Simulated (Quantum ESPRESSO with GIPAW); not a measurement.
# From a shielding tensor to span, skew and asymmetry: 1H in C2H8BN

A GIPAW calculation (PBEsol, plane-wave PAW, Quantum ESPRESSO with GIPAW in a patched development version; no macroscopic shape term) gives this shielding tensor, in ppm and Cartesian axes, for one H site of C2H8BN (atom 19; bound to C; site symmetry 1):

```
     23.485        3.896       -1.568
      2.621       22.583       -0.761
     -2.179       -1.603       20.476
```

The cell is the P-1 form of a database entry, atoms relaxed, static and at 0 K.

To turn shieldings into shifts, lines fitted to measured solids are used. 1H: δ = (29.71 − σ) / 1.204, zero at TMS, fitted to 11 measured values, from Ca(BH4)2, Ca(OH)2, CsH2PO4, LiBH4, LiH, MgH2, NaH, NaOH and NH4H2PO4, with a scatter of 0.61 ppm r.m.s., with σ taken with the shape term of a sphere (5.3 ppm here). Kinds of site that fitted badly were split off after the misses were seen, so the scatter is that of the points kept.

**Task.** Find the isotropic shielding, the principal values, span and skew, and the reduced anisotropy and asymmetry, and turn them into shifts.

1. The isotropic value is a third of the trace: (23.485 + 22.583 + 20.476) / 3 = 22.18 ppm.

2. Line positions depend to first order on the symmetric part alone, (σ + σᵀ)/2. The antisymmetric part, at most 0.64 ppm here, drops out. Less the isotropic value, the symmetric part is

```
      1.304        3.258       -1.874
      3.258        0.402       -1.182
     -1.874       -1.182       -1.705
```

3. For this traceless matrix D, let p = tr(D²)/6 = 5.970 and q = det(D)/2 = 14.21. With φ = arccos(q / p^(3/2)) / 3 = 4.36°, the eigenvalues are 2√p cos(φ + 120°·m): 4.87, -2.11 and -2.76. So σ11 = 19.42, σ22 = 20.07 and σ33 = 27.05 ppm.

4. Span Ω = σ33 − σ11 = 7.63 ppm. Skew κ = 3(σ_iso − σ22)/Ω = 0.83.

5. In the Haeberlen order, zz is the value farthest from σ_iso (27.05), yy the nearest (20.07). The reduced anisotropy is σ_zz − σ_iso = 4.87 ppm and η = (σ_yy − σ_xx)/(σ_zz − σ_iso) = 0.13.

6. On the shift scale δ = (29.71 − σ − 5.28) / 1.204: δ_iso = 1.86 ppm, δ11 = 4.16, δ22 = 3.62, δ33 = -2.18 ppm. From the shielding alone, a static powder pattern of a rigid site has its edges at δ11 and δ33 and its peak at δ22; dipolar couplings among these abundant spins would blur it. The line's scatter, 0.61 ppm, is the least error to expect on δ_iso. The slope was fitted to isotropic values, so its use on principal values is an assumption. The sphere's term is a rough estimate taken as isotropic; its anisotropy can move the principal values by a few ppm, most in hexagonal and trigonal cells, where this build's susceptibility is unreliable.

Measured cost of this study's runs, whether or not they are used above (PBEsol, BH8C2N, 24 atoms, k-mesh 3×3×3, cutoff 55 Ry), all on 8 MPI ranks of Arm Neoverse N1, shared host:

| program | run | wall time |
| --- | --- | --- |
| Quantum ESPRESSO's pw.x | SCF | 42 s |
| Quantum ESPRESSO's gipaw.x | NMR shieldings | 6.7 min |

Each time is that of one step. Some steps read the files of earlier runs, which need not all be listed here.

[Banner, clock, file and message-heading lines were taken out of the pw.x and gipaw.x logs.]

[Logs are printed without paths, hosts, clocks, repeated set-up lines and the standing remarks that a program may print on its own settings, such as how far it seeks lower states.]

[Hosts, paths, dates, database ids (printed as entryN), source tags and the programs' standing remarks are cut or masked in the printed files.]

[This study's Quantum ESPRESSO runs used a patched development version (8.0dev).]
